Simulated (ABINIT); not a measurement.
Planning a run of ABINIT 10.8.3 on PbI2 (P-3m1). The input:

```
acell 3*1.0 Angstrom
rprim 
  4.554999999978 0.000000000005 0.000000000000
  -2.277499999993 3.944745714217 0.000000000000
  0.000000000000 0.000000000000 6.977000000000
ntypat 2
znucl 82 53
natom 3
typat 1 2 2
xred 
  0.000000000000 0.000000000000 0.000000000000
  0.333333333333 0.666666666667 0.265000000000
  0.666666666667 0.333333333333 0.735000000000
pp_dirpath "pseudos"
pseudos "Pb.upf, I.upf"
ecut 31
ngkpt 3 3 2
nshiftk 1
shiftk 0 0 0
kptopt 1
chksymbreak 0
istwfk *1
occopt 1
irdwfk 1
optdriver 3
nband 108
ecuteps 4
inclvkb 2
awtr 1
symchi 1
indata_prefix "in"
outdata_prefix "out"
tmpdata_prefix "tmp"
```

```sh
OMP_NUM_THREADS=1 mpirun -n 4 abinit run.abi > log
```

Estimate wall time and host memory on 4 MPI ranks of Arm Neoverse V1, shared host.

It took 22 s; on shared hardware allow 11 s to 44 s. Peak host memory was 0.86 GiB.

[Paths, hosts, dates, memory and timing lines, banners, echoed tables and standing remarks are left out of the program output.]

[Logs are printed without paths, hosts, clocks, repeated set-up lines and the standing remarks that a program may print on its own settings, such as how far it seeks lower states.]

[Runs of the session that timed out or met a known fault of the program may be left out.]

[Hosts, paths, dates, database ids (printed as entryN), source tags and the programs' standing remarks are cut or masked in the printed files.]

[G0W0 gaps are taken among the corrected bands and points alone; a level outside them can change the order at an edge.]

[Where the unnamed code stands beside ABINIT at settings called matched, ABINIT's density can come from a denser mesh and the files from another edition; pairs whose starting gaps differed by over 0.03 eV were left out, so agreement reads better than it is.]
